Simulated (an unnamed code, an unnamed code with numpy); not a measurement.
# Al2O3: deformation potentials from strained cells, part 2 of 2

Wanted: volume and shear deformation potentials of Al2O3, with elastic constants from the same runs. The cell was relaxed beforehand at this level; its volume lies 1.2 % over that of the starting entry.

unnamed code; DFT PBEsol, scalar-relativistic, plane waves, PAW; PAW set soft_1.

So far. Step 5 (Strained cell: uniform, -0.5 %): The pressure is 1.29 GPa.

## (7) Strained cell: along x, -0.5 %

The opposite sign, so that central differences cancel the even orders.

The cell differs from the one that the last finished run ended in (a 5.607 → 5.565 Å, b 5.607 → 5.565 Å, γ 59.1 → 59.6°).

input.yaml reads:

```yaml
crystal:
  lattice:
    - [4.8296880587, -2.7651021097, 0.0]
    - [4.8296880587, 2.7651021097, 0.0]
    - [0.0, 0.0, 4.9405372937]
  atoms:
    - { symbol: Al, position: [0.9926308012, 0.6717638078, 0.9312005677] }
    - { symbol: Al, position: [0.3282361922, 0.0073691988, 0.9312005677] }
    - { symbol: Al, position: [0.6717638078, 0.9926308012, 0.4312005677] }
    - { symbol: Al, position: [0.0073691988, 0.3282361922, 0.4312005677] }
    - { symbol: O, position: [0.7811646646, 0.2188353354, 0.491357684] }
    - { symbol: O, position: [0.898464699, 0.6588077272, 0.5869905903] }
    - { symbol: O, position: [0.3411922728, 0.101535301, 0.5869905903] }
    - { symbol: O, position: [0.6588077272, 0.898464699, 0.0869905903] }
    - { symbol: O, position: [0.101535301, 0.3411922728, 0.0869905903] }
    - { symbol: O, position: [0.2188353354, 0.7811646646, 0.991357684] }
kpoints:
  mp_grid: { grid: [4, 4, 4] }
hamiltonian:
  xc: pbesol
  pseudopotentials: { kind: paw, paw: { folder: soft_1 }, xc_functional: pbe }
scf:
  occupations: { method: gaussian, width: 0.01 }
  n_extra_bands: 10
output:
  forces: true
  stress: true
  eigenvalues: true
  eigenstates: { kpoints: [[0.0, 0.0, 0.0], [0.0, 0.0, 0.0]] }
  write_potential: true
  volumetric_format: npy
basis:
  ecutwfc: 600.0
relax:
  adjacent_minimum: "off"
  f_tol: 0.002
  max_steps: 30
```

Launch:

```
> dft run input.yaml --threads 8 --pin off --max-ram 16384MiB --backend cpu --events-out ev --progress --plain --runs-dir out
```

Numbers of over 12 decimals in the logs are rounded to 6 here.

What it wrote:

```text
[...]
Crystal: 10 atoms, lattice volume = 131.958 Å³
Basis set: ecut = 600 eV, 4403 PW (Γ), exchange–correlation on 90×90×80 points (8 copies of the dense FFT grid, shifted against one another)
Bands: 34, of which v1, the nominal top of the filled ones, is band 24 counted from 1 (23 counted from 0)
Symmetry: 4 space group operations
[...]
- { symbol: Al, position: [0.671783, 0.992340, 0.430756] }
    - { symbol: Al, position: [0.00766004, 0.328217, 0.430756] }
    - { symbol: O, position: [0.779167, 0.220833, 0.493712] }
    - { symbol: O, position: [0.899458, 0.659042, 0.586258] }
    - { symbol: O, position: [0.340958, 0.100542, 0.586258] }
    - { symbol: O, position: [0.659042, 0.899458, 0.086258] }
    - { symbol: O, position: [0.100542, 0.340958, 0.086258] }
    - { symbol: O, position: [0.220833, 0.779167, 0.993712] }
[key lines of the parts left out:]
SCF converged after 7 iterations
Free energy (F): -5477.569405 eV
Fermi energy:    4.619357 eV
P = ⅓ Tr σ = 0.5416 GPa (5.416 kbar)
```

It took 7.8 s on 8 threads of Arm Neoverse V2, shared host; peak memory 0.68 GiB.

Relaxation path:

```
step  energy less that of the first step (eV)  largest force component (eV/Å)
   1                                   0.0000                          0.1714
   2                                  -0.0012                          0.0941
   3                                  -0.0021                          0.0204
   4                                  -0.0023                          0.0122
   5                                  -0.0024                          0.0007
```

Forces are held to the 4 operations that the run works with; a distortion that breaks them can't arise in this run.

The atoms that moved most (Å):

```
atom      dx      dy      dz  length
  O5   0.000   0.011   0.012   0.016
 O10   0.000  -0.011   0.012   0.016
  O9  -0.006   0.002  -0.004   0.007
  O8   0.006   0.002  -0.004   0.007
  O7  -0.006  -0.002  -0.004   0.007
  O6   0.006  -0.002  -0.004   0.007
```

Final coordinates:

```xyz
10
Lattice="4.8297 -2.7651 0.0000 4.8297 2.7651 0.0000 0.0000 0.0000 4.9405" Properties=species:S:1:pos:R:3 pbc="T T T"
Al    8.0372   -0.8864    4.5984
Al    1.6222   -0.8864    4.5984
Al    8.0372    0.8864    2.1282
Al    1.6222    0.8864    2.1282
O     4.8297   -1.5439    2.4392
O     7.5271   -0.6648    2.8964
O     2.1323   -0.6648    2.8964
O     7.5271    0.6648    0.4262
O     2.1323    0.6648    0.4262
O     4.8297    1.5439    4.9095
```

From the run's Fermi level; bands 1 to 24 are filled. Levels at the listed points:

```
k1  k2  k3  band 22 (eV)  band 23 (eV)  band 24 (eV)  band 25 (eV)  band 26 (eV)  band 27 (eV)
 0   0   0        -2.572         -2.16        -2.097         2.097         6.394          6.59
 0   0   0        -2.572         -2.16        -2.097         2.097         6.394          6.59
```

The relaxation ends 0.2 meV an atom lower, with a largest force component of 6.8e-4 eV/Å.

## (8) Strained cell: along y, +0.5 %

A stretch along y gives the potentials and stresses for that axis.

The cell differs from the one that the last finished run ended in (a 5.565 → 5.593 Å, b 5.565 → 5.593 Å).

input.yaml, as its differences from that of step 7:

```diff
@@ -2,4 +2,4 @@
   lattice:
-    - [4.8296880587, -2.7651021097, 0.0]
-    - [4.8296880587, 2.7651021097, 0.0]
+    - [4.8539578479, -2.7789276202, 0.0]
+    - [4.8539578479, 2.7789276202, 0.0]
     - [0.0, 0.0, 4.9405372937]
```

What it wrote:

```text
[...]
Crystal: 10 atoms, lattice volume = 133.284 Å³
Basis set: ecut = 600 eV, 4443 PW (Γ), exchange–correlation on 90×90×80 points (8 copies of the dense FFT grid, shifted against one another)
Bands: 34, of which v1, the nominal top of the filled ones, is band 24 counted from 1 (23 counted from 0)
Symmetry: 4 space group operations
[...]
- { symbol: Al, position: [0.672360, 0.991365, 0.431466] }
    - { symbol: Al, position: [0.00863485, 0.327640, 0.431466] }
    - { symbol: O, position: [0.783962, 0.216038, 0.490591] }
    - { symbol: O, position: [0.897620, 0.658244, 0.587108] }
    - { symbol: O, position: [0.341756, 0.102380, 0.587108] }
    - { symbol: O, position: [0.658244, 0.897620, 0.087108] }
    - { symbol: O, position: [0.102380, 0.341756, 0.087108] }
    - { symbol: O, position: [0.216038, 0.783962, 0.990591] }
[key lines of the parts left out:]
SCF converged after 5 iterations
Free energy (F): -5477.570262 eV
Fermi energy:    4.526870 eV
P = ⅓ Tr σ = -0.3947 GPa (-3.947 kbar)
```

Run time: 8.7 s. Hardware: 8 threads; peak memory 0.69 GiB; 64 s of CPU time.

From the run's Fermi level; bands 1 to 24 are filled. Levels at the listed points:

```
k1  k2  k3  band 22 (eV)  band 23 (eV)  band 24 (eV)  band 25 (eV)  band 26 (eV)  band 27 (eV)
 0   0   0        -2.552        -2.124        -2.074         2.074         6.389         6.503
 0   0   0        -2.552        -2.124        -2.074         2.074         6.389         6.503
```

## (9) Strained cell: along y, -0.5 %

The opposite sign, so that central differences cancel the even orders.

The cell differs from the one that the last finished run ended in (a 5.593 → 5.579 Å, b 5.593 → 5.579 Å, γ 59.6 → 59.1°).

input.yaml, as its differences from that of step 8:

```diff
@@ -2,4 +2,4 @@
   lattice:
-    - [4.8539578479, -2.7789276202, 0.0]
-    - [4.8539578479, 2.7789276202, 0.0]
+    - [4.8539578479, -2.7512765991, 0.0]
+    - [4.8539578479, 2.7512765991, 0.0]
     - [0.0, 0.0, 4.9405372937]
```

What it wrote:

```text
[...]
Crystal: 10 atoms, lattice volume = 131.958 Å³
Basis set: ecut = 600 eV, 4387 PW (Γ), exchange–correlation on 90×90×80 points (8 copies of the dense FFT grid, shifted against one another)
Bands: 34, of which v1, the nominal top of the filled ones, is band 24 counted from 1 (23 counted from 0)
Symmetry: 4 space group operations
[...]
- { symbol: Al, position: [0.671147, 0.993935, 0.430941] }
    - { symbol: Al, position: [0.00606511, 0.328853, 0.430941] }
    - { symbol: O, position: [0.778272, 0.221728, 0.492144] }
    - { symbol: O, position: [0.899364, 0.659374, 0.586857] }
    - { symbol: O, position: [0.340626, 0.100636, 0.586857] }
    - { symbol: O, position: [0.659374, 0.899364, 0.086857] }
    - { symbol: O, position: [0.100636, 0.340626, 0.086857] }
    - { symbol: O, position: [0.221728, 0.778272, 0.992144] }
[key lines of the parts left out:]
SCF converged after 5 iterations
Free energy (F): -5477.570283 eV
Fermi energy:    4.612314 eV
P = ⅓ Tr σ = 0.3829 GPa (3.829 kbar)
```

Elapsed: 8.6 s, on 8 threads; peak memory 0.69 GiB; 63 s of CPU time.

From the run's Fermi level; bands 1 to 24 are filled. Levels at the listed points:

```
k1  k2  k3  band 22 (eV)  band 23 (eV)  band 24 (eV)  band 25 (eV)  band 26 (eV)  band 27 (eV)
 0   0   0        -2.569        -2.155          -2.1           2.1         6.369         6.598
 0   0   0        -2.569        -2.155          -2.1           2.1         6.369         6.598
```

## (10) Strained cell: along z, +0.5 %

A stretch along z gives the potentials and stresses for that axis.

The cell differs from the one that the last finished run ended in (c 4.941 → 4.965 Å, γ 59.1 → 59.3°; other edges change by under 0.2 %).

input.yaml, as its differences from that of step 9:

```diff
@@ -2,5 +2,5 @@
   lattice:
-    - [4.8539578479, -2.7512765991, 0.0]
-    - [4.8539578479, 2.7512765991, 0.0]
-    - [0.0, 0.0, 4.9405372937]
+    - [4.8539578479, -2.7651021097, 0.0]
+    - [4.8539578479, 2.7651021097, 0.0]
+    - [0.0, 0.0, 4.9652399801]
   atoms:
```

What it wrote:

```text
[...]
Crystal: 10 atoms, lattice volume = 133.284 Å³
Basis set: ecut = 600 eV, 4427 PW (Γ), exchange–correlation on 90×90×80 points (8 copies of the dense FFT grid, shifted against one another)
Bands: 34, of which v1, the nominal top of the filled ones, is band 24 counted from 1 (23 counted from 0)
Symmetry: 4 space group operations
[...]
- { symbol: Al, position: [0.671890, 0.991801, 0.431200] }
    - { symbol: Al, position: [0.00819911, 0.328110, 0.431200] }
    - { symbol: O, position: [0.782645, 0.217355, 0.488661] }
    - { symbol: O, position: [0.897376, 0.658499, 0.588340] }
    - { symbol: O, position: [0.341501, 0.102624, 0.588340] }
    - { symbol: O, position: [0.658499, 0.897376, 0.088340] }
    - { symbol: O, position: [0.102624, 0.341501, 0.088340] }
    - { symbol: O, position: [0.217355, 0.782645, 0.988661] }
[key lines of the parts left out:]
SCF converged after 4 iterations
Free energy (F): -5477.570011 eV
Fermi energy:    4.520126 eV
P = ⅓ Tr σ = -0.3925 GPa (-3.925 kbar)
```

Run time: 10 s. Hardware: 8 threads; peak memory 0.7 GiB.

From the run's Fermi level; bands 1 to 24 are filled. Levels at the listed points:

```
k1  k2  k3  band 22 (eV)  band 23 (eV)  band 24 (eV)  band 25 (eV)  band 26 (eV)  band 27 (eV)
 0   0   0        -2.546        -2.109        -2.076         2.076         6.385          6.54
 0   0   0        -2.546        -2.109        -2.076         2.076         6.385          6.54
```

## (11) Strained cell: along z, -0.5 %

The opposite sign, so that central differences cancel the even orders.

The cell differs from the one that the last finished run ended in (c 4.965 → 4.916 Å).

input.yaml, as its differences from that of step 10:

```diff
@@ -4,3 +4,3 @@
     - [4.8539578479, 2.7651021097, 0.0]
-    - [0.0, 0.0, 4.9652399801]
+    - [0.0, 0.0, 4.9158346072]
   atoms:
```

What it wrote:

```text
[...]
Crystal: 10 atoms, lattice volume = 131.958 Å³
Basis set: ecut = 600 eV, 4399 PW (Γ), exchange–correlation on 90×90×80 points (8 copies of the dense FFT grid, shifted against one another)
Bands: 34, of which v1, the nominal top of the filled ones, is band 24 counted from 1 (23 counted from 0)
Symmetry: 4 space group operations
[...]
- { symbol: Al, position: [0.671644, 0.993464, 0.431225] }
    - { symbol: Al, position: [0.00653631, 0.328356, 0.431225] }
    - { symbol: O, position: [0.779687, 0.220313, 0.494069] }
    - { symbol: O, position: [0.899590, 0.659109, 0.585610] }
    - { symbol: O, position: [0.340891, 0.100410, 0.585610] }
    - { symbol: O, position: [0.659109, 0.899590, 0.085610] }
    - { symbol: O, position: [0.100410, 0.340891, 0.085610] }
    - { symbol: O, position: [0.220313, 0.779687, 0.994069] }
[key lines of the parts left out:]
SCF converged after 3 iterations
Free energy (F): -5477.570027 eV
Fermi energy:    4.619126 eV
P = ⅓ Tr σ = 0.3842 GPa (3.842 kbar)
```

Run time: 9.7 s. Hardware: 8 threads; peak memory 0.68 GiB.

From the run's Fermi level; bands 1 to 24 are filled. Levels at the listed points:

```
k1  k2  k3  band 22 (eV)  band 23 (eV)  band 24 (eV)  band 25 (eV)  band 26 (eV)  band 27 (eV)
 0   0   0        -2.575         -2.17        -2.099         2.099         6.376         6.562
 0   0   0        -2.575         -2.17        -2.099         2.099         6.376         6.562
```

## (12) Deformation potentials

Levels of different cells share no zero. Differences between bands need none; single edges are taken against the potential at the nuclei.

This step: DFT PBEsol, scalar-relativistic, plane waves, PAW; PAW set soft_1 (unnamed code with numpy post-processing).

This step gave:

- modulus for uniform scaling (Voigt): 88.6 GPa
- conduction volume potential: -2.101 eV, from the electrostatic potential at the nuclei
- valence volume potential: 2.516 eV, from the electrostatic potential at the nuclei
- longitudinal constants: 216.4, 130.7, 154.8 GPa, along x, y and z of the run's Cartesian frame, ions relaxed
- volume deformation potential of the gap: -4.617 eV, dE_gap/dlnV

Central differences at +-0.005; hydro per unit volume strain; mean over a degenerate set; potential at the nuclei: smooth potential under a Gaussian of 0.2 Å, mean over atoms; neither reference gives absolute potentials; axial rows are left out, since a level close to the edge can cross it under strain. Deformation, by row:

```
strain        band  point  kx (Å⁻¹)  ky (Å⁻¹)  kz (Å⁻¹)  dE/d(strain), from the electrostatic potential at the nuclei (eV)  the same from the deepest semicore band (eV)  lowest branch less the mean (eV)  highest branch less the mean (eV)
 hydro  conduction      Γ         0         0         0                                                             -2.101                                             -                                 -                                  -
 hydro     valence      Γ         0         0         0                                                              2.516                                             -                                 -                                  -
```

One per cent more volume, by uniform scaling, moves the gap of 4.17 eV by -46 meV.

## (13) Summary of results

* modulus for uniform scaling (Voigt): 88.6 GPa
* conduction volume potential: -2.101 eV, from the electrostatic potential at the nuclei
* valence volume potential: 2.516 eV, from the electrostatic potential at the nuclei
* longitudinal constants: 216.4, 130.7, 154.8 GPa, along x, y and z of the run's Cartesian frame, ions relaxed
* volume deformation potential of the gap: -4.617 eV, dE_gap/dlnV

What this shows: The gap changes by -4.62 eV per unit of uniform volume strain; no pressure coefficient is given, since the simple scheme used here fails for monoclinic and triclinic cells, for very soft cells and where levels near the edge can cross. Uniform shrinking of the cell opens the gap. Differences between bands need no reference. Shifts of a single edge depend on the reference, and the one used here is not absolute. Principal masses come from a fit over all directions and scatter against single directions by up to about 15 % where the bands are not parabolic. The PAW files were made for PBE, whichever functional acts on the valence electrons.

[Launcher and loader lines and one remark on files are left out of these logs.]

[Logs are printed without paths, hosts, clocks, repeated set-up lines and the standing remarks that a program may print on its own settings, such as how far it seeks lower states.]

[Hosts, paths, dates, database ids (printed as entryN), source tags and the programs' standing remarks are cut or masked in the printed files.]
